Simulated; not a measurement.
# Bands by layer and vacuum level of the (110) face of CSO (12-atom slab), part 2 of 3

How far below the vacuum do the levels of the (110) face of CSO (12-atom slab) lie, and where along the normal do they sit?

DFT, LDA, plane-wave PAW, default files, scalar-relativistic.

So far, gap on the k-mesh (eV): step 2 (the crystal that the slab is cut from) 4.78.

### Step 4. Bands by layer (continued)

The DOS has structure finer than the step of the table below, so its rows give means over 1 eV, whole bins alone (the curve runs from -23.0 to 7.78 eV). Peaks (eV: height): total -13.3: 31.6, -4.8: 27.7, -4.3: 37.0, -0.2: 31.6; O 2p -6.3: 8.93, -4.8: 11.9, -4.3: 15.6, -0.2: 7.26; S 3p -4.2: 6.35, -0.2: 22.2, 4.9: 5.20; C 2p -13.3: 8.10, -4.8: 9.63, -4.3: 10.2, 4.9: 10.7; S 3s -13.3: 14.9, -6.3: 2.21, -4.2: 3.95.

Table of DOS by E, zero at the valence-band maximum; means over each step; values in states/eV/cell:

```
E (eV)    total     O 2p     S 3p     C 2p     S 3s     O 2s     C 2s
   -22  0.00263   2.3e-4        0   4.1e-4   1.6e-5  0.00148   4.5e-4
   -21     8.00    0.679   0.0563     1.23   0.0502     4.51     1.38
   -20   4.0e-5        0        0        0        0   2.3e-5   6.9e-6
   -19        0        0        0        0        0        0        0
   -18        0        0        0        0        0        0        0
   -17        0        0        0        0        0        0        0
   -16        0        0        0        0        0        0        0
   -15        0        0        0        0        0        0        0
   -14    0.593  0.00257   0.0347    0.152    0.280  0.00619    0.110
   -13     7.41   0.0318    0.440     1.90     3.49   0.0728     1.38
   -12        0        0        0        0        0        0        0
   -11        0        0        0        0        0        0        0
   -10        0        0        0        0        0        0        0
    -9        0        0        0        0        0        0        0
    -8        0        0        0        0        0        0        0
    -7    0.515    0.248   0.0515  0.00563   0.0655   0.0993   0.0383
    -6     7.49     3.87    0.513   0.0753    0.842     1.56    0.519
    -5     10.6     4.47     1.64     3.51    0.614   0.0958    0.137
    -4     13.4     5.29     2.51     3.38     1.52    0.182    0.250
    -3        0        0        0        0        0        0        0
    -2        0        0        0        0        0        0        0
    -1     2.42    0.588     1.69    0.117  0.00197  0.00285   2.5e-4
     0     13.6     3.10     9.56    0.770   0.0150   0.0106  0.00334
     1        0        0        0        0        0        0        0
     2        0        0        0        0        0        0        0
     3        0        0        0        0        0        0        0
     4   0.0232  0.00481  0.00516   0.0104        0   3.8e-5   1.9e-4
     5     13.7     2.91     3.02     6.30  0.00205   0.0152   0.0584
     6     3.13    0.538    0.562     1.15   0.0149   0.0250    0.165
     7     6.09    0.168     1.23    0.265    0.229    0.118     1.42
```

Simulated valence spectra by photon energy, shown to 13 eV, since a deeper line would dwarf them at some energies; the 100 % can be that line's tail at the edge; this run's widths, added to any smearing of the DOS itself: Gaussian 0.15 eV, Lorentzian 0.1 eV. The intensity by binding energy, zero at the valence-band maximum; values in % of the maximum within 13 eV:

```
binding energy (eV)  40.8 eV  100 eV  1486.7 eV  5414.7 eV
                 -1    0.380   0.616      0.586      0.269
                  0     24.7    42.6       39.9       15.6
                  1     1.44    2.40       2.38       1.02
                  2    0.436   0.572      0.557      0.380
                  3    0.794   0.871      0.866      0.793
                  4     24.9    29.0       39.9       42.1
                  5     46.4    41.6       23.8       20.4
                  6     31.3    38.8       50.0       46.6
                  7     1.32    1.62       2.15       2.05
                  8    0.313   0.366      0.461      0.446
                  9    0.163   0.192      0.266      0.271
                 10    0.115   0.139      0.241      0.266
                 11    0.110   0.140      0.333      0.398
                 12    0.188   0.259      0.837       1.06
```

Maxima picked by a test of local sharpness, so broad peaks and shoulders can be missing; peaks within 0.45 eV of a curve's cut are left out. Valence peaks, by row:

```
photon energy (eV)  binding energy (eV)  height (% of the maximum within 13 eV)  main shell  its share (%)
              40.8                21.15                                   49.63        O 2s          39.96
              40.8                13.35                                   36.99        C 2p          47.39
              40.8                6.249                                   58.99        O 2p          81.87
              40.8                4.799                                     100        O 2p          67.48
              40.8                4.349                                   97.59        O 2p          69.46
              40.8               0.2493                                   53.03        O 2p          74.47
               100                21.15                                   91.36        O 2s          68.85
               100                13.35                                   53.11        S 3s          46.76
               100                6.249                                   74.64        O 2p          60.14
               100                4.799                                    89.6        O 2p          69.25
               100                4.349                                     100        O 2p          64.19
               100               0.2493                                   90.77        S 3p          56.54
              1487                 21.1                                     163        O 2s          88.74
              1487                13.35                                   205.3        S 3s          84.86
              1487                6.299                                     100        O 2s          51.42
              1487                4.249                                   98.97        S 3s          58.18
              1487               0.2493                                   81.83        S 3p             92
              5415                21.05                                   130.8        O 2s          90.18
              5415                13.35                                     268        S 3s           92.4
              5415                6.299                                   95.07        S 3s          46.96
              5415                4.249                                     100        S 3s          81.76
              5415               0.2493                                    31.9        S 3p          92.57
```

The planar mean, electrostatic potential oscillates, so the rows of the table below give means over windows of 1 Å about each position, cut where the curve ends. Its maxima inside the range that stand out by 2 % of the span (Å: eV): 9.0: 6.50, 11.9: 7.15, 14.9: 6.50. Its minima: 7.8: -4.36, 10.3: -4.51, 13.6: -4.51, 16.1: -4.36.

From the valence-band maximum. The planar mean, electrostatic potential by z; means over each step:

```
z (Å)  planar mean, electrostatic potential (eV)
    0                                       7.37
    1                                       7.37
    2                                       7.37
    3                                       7.37
    4                                       7.37
    5                                       7.36
    6                                       7.16
    7                                       2.71
    8                                      -1.03
    9                                       5.97
   10                                      -1.18
   11                                       2.92
   12                                       6.97
   13                                       1.71
   14                                     -0.139
   15                                       5.88
   16                                      -1.87
   17                                       3.83
   18                                       7.23
   19                                       7.36
   20                                       7.37
   21                                       7.37
   22                                       7.37
   23                                       7.37
```

The intensity has structure finer than the step of the table below, so its rows give means over 1 eV, whole bins alone (the curve runs from -23.0 to 1.38 eV). Peaks (eV: height): C K -21.0: 21.2, -13.3: 36.9, -4.5: 100.0, -0.2: 14.8; C K, E along x -4.5: 137, -0.3: 21.0; C K, E along y -21.0: 60.7, -13.3: 105, -4.4: 28.0; C K, E along z -4.5: 136, -0.2: 21.9; O K -6.2: 49.8, -4.5: 99.6, -0.3: 42.6.

Shapes are the site's partial DOS without matrix elements, which overweights lines from ligand s bands. The intensity by emission energy less the core level's binding energy, zero at the valence-band maximum; means over each step; 7 of 13 lines; values in % of the unpolarised maximum:

```
emission energy less the core level's binding energy (eV)     C K  C K, E along x  C K, E along y  C K, E along z     O K  O K, E along x  O K, E along y
                                                      -22    2.74           0.300            7.92          0.0132    1.24           0.147            3.54
                                                      -21    16.5            2.26            47.2          0.0422    6.41           0.869            18.3
                                                      -20    2.04           0.348            5.77          0.0152   0.949           0.169            2.66
                                                      -19   0.114          0.0269           0.303          0.0125  0.0920          0.0343           0.217
                                                      -18  0.0690          0.0218           0.171          0.0143  0.0571          0.0323           0.111
                                                      -17  0.0700          0.0238           0.170          0.0166  0.0511          0.0354          0.0849
                                                      -16   0.104          0.0310           0.260          0.0198  0.0535          0.0407          0.0812
                                                      -15   0.296          0.0607           0.802          0.0247  0.0638          0.0486          0.0962
                                                      -14    11.6            1.62            33.0          0.0948   0.212          0.0856           0.480
                                                      -13    22.9            3.22            65.4           0.166   0.356           0.127           0.845
                                                      -12   0.876           0.161            2.42          0.0501   0.124          0.0935           0.190
                                                      -11   0.152          0.0733           0.322          0.0611   0.152           0.120           0.219
                                                      -10   0.112          0.0888           0.162          0.0854   0.222           0.168           0.338
                                                       -9   0.123           0.128           0.112           0.129   0.373           0.256           0.627
                                                       -8   0.183           0.218           0.107           0.225   0.907           0.466            1.86
                                                       -7   0.717           0.807           0.494           0.852    14.5            2.75            39.6
                                                       -6    3.80            4.54            1.91            4.94    38.7            9.59             101
                                                       -5    59.9            81.1            14.3            84.4    60.6            74.9            30.2
                                                       -4    54.8            72.2            18.4            73.9    59.3            72.5            31.2
                                                       -3    2.20            2.66           0.935            2.99    3.78            4.31            2.37
                                                       -2   0.428           0.568           0.122           0.594    1.30            1.64           0.554
                                                       -1    4.56            6.54           0.454            6.68    14.9            21.3            1.31
                                                        0    10.4            14.5            1.06            15.6    29.7            42.3            2.34
```

Recipe: projected DOS times atomic cross section and asymmetry factor (unpolarised light, 90° from the beam), occupied states only, Fermi edge at 300 K, a Lorentzian width of 0.1 eV growing by 0 eV per eV of binding energy, and a resolution of 0.15 eV. Each atom is damped by exp[−depth/(λ cos θ)], θ = 75° from the normal, λ from the universal curve. Curves are cut 10 eV under the photon energy, above any shell that the free atom's threshold puts out of reach, or at the lower edge of the window: 23 eV at 40.8 eV, 23 eV at 100 eV, 23 eV at 1486.7 eV and 23 eV at 5414.7 eV. Matrix elements of the solid and inelastic losses aren't modelled, nor non-dipole terms, which matter above 3 keV.

How the area divides among the shells (%):

```
shell  40.8 eV  100 eV  1486.7 eV  5414.7 eV
 C 2s      5.0     6.4        6.4        4.9
 C 2p     20.3     7.5        0.4        0.1
 O 2s      6.2    15.9       32.9       29.9
 O 2p     61.3    44.6        4.6        1.1
 S 3s      3.4     7.5       36.3       55.9
 S 3p      3.7    18.1       19.3        8.2
```

Cross sections used, in Mb an electron:

```
shell  40.8 eV  100 eV  1486.7 eV  5414.7 eV
 C 2s     0.56    0.18     3.1e-4     6.8e-6
 C 2p     0.84   0.079     9.8e-6     5.9e-8
 O 2s     0.40    0.26     9.4e-4     2.4e-5
 O 2p      1.6    0.29     6.3e-5     4.6e-7
 S 3s     0.21    0.12     9.8e-4     4.3e-5
 S 3p     0.14    0.13     2.5e-4     3.5e-6
```

Regions along c: top from 14.9 to 20.2 Å, middle from 10.6 to 13.3 Å. The middle region lies between layers and holds no atom.

States with weight above 0.08 nearest the zero at (½,0) of the zone, within the window kept, -5.0 to 7.1 eV (levels that the program groups as degenerate share a row):

```
E (eV)  weight, total  weight, top  weight, middle
 -4.28           1.00         0.17            0.12
 -4.28           1.00         0.13            0.26
 -0.62           1.00         0.18            0.28
 -0.57           1.00         0.07            0.20
 -0.52           1.00         0.04            0.20
 -0.47           1.00         0.30            0.16
 -0.35           1.00         0.46            0.02
 -0.33           1.00         0.43            0.03
 -0.12           1.00         0.31            0.14
 -0.01           1.00         0.20            0.25
```

States with weight above 0.08 nearest the zero at Γ of the zone, within the window kept, -5.0 to 7.1 eV (levels that the program groups as degenerate share a row):

```
E (eV)  weight, total  weight, top  weight, middle
 -4.04           1.00         0.12            0.17
 -4.04           1.00         0.27            0.10
 -0.34           1.00         0.23            0.23
 -0.30           1.00         0.47            0.01
 -0.30           1.00         0.39            0.07
 -0.28           1.00         0.12            0.21
 -0.26           1.00         0.15            0.29
 -0.25           1.00         0.09            0.20
 -0.20           1.00         0.25            0.12
 -0.19           1.00         0.29            0.13
```

States with weight above 0.08 nearest the zero at (0,½) of the zone, within the window kept, -5.0 to 7.1 eV (levels that the program groups as degenerate share a row):

```
E (eV)  weight, total  weight, top  weight, middle
 -4.85           2.00         0.51            0.16
 -4.43           2.00         0.54            0.20
 -4.33           2.00         0.33            0.42
 -4.17           2.00         0.55            0.17
 -4.16           2.00         0.38            0.32
 -0.29           2.00         0.22            0.43
 -0.25           2.00         0.11            0.65
 -0.21           2.00         0.77            0.12
 -0.18           2.00         0.90            0.06
  4.80           2.00         0.27            0.46
```

States with weight above 0.08 nearest the zero at (½,½) of the zone, within the window kept, -5.0 to 7.1 eV (levels that the program groups as degenerate share a row):

```
E (eV)  weight, total  weight, top  weight, middle
 -4.42           2.00         0.50            0.31
 -4.34           2.00         0.94            0.02
 -4.30           2.00         0.18            0.36
 -4.21           2.00         0.28            0.36
 -0.61           2.00         0.41            0.47
 -0.46           2.00         0.64            0.16
 -0.10           2.00         0.61            0.30
  0.00           2.00         0.34            0.34
  4.77           2.00         0.37            0.32
  4.87           2.00         0.56            0.21
```

The largest force component on a free atom is 0.012 eV/Å, so the atoms are at rest for these settings too.

Cost of the run (SCF, states at listed k-points, fields at the nuclei and DOS, LDA, CSO, 12 atoms, k-mesh 12×10×1, cutoff 420 eV): 46 s of wall time on 4 threads of Intel Xeon at 2.60GHz (Ice Lake), shared host.

[end of part 2 of 3]

[Logs are printed without paths, hosts, clocks, repeated set-up lines and the standing remarks that a program may print on its own settings, such as how far it seeks lower states.]

[Hosts, paths, dates, database ids (printed as entryN), source tags and the programs' standing remarks are cut or masked in the printed files.]

[Maps of the electrostatic potential energy from the program leave out the sawtooth potential of an applied field or a dipole correction, so their vacuum need not be flat; work functions include it.]
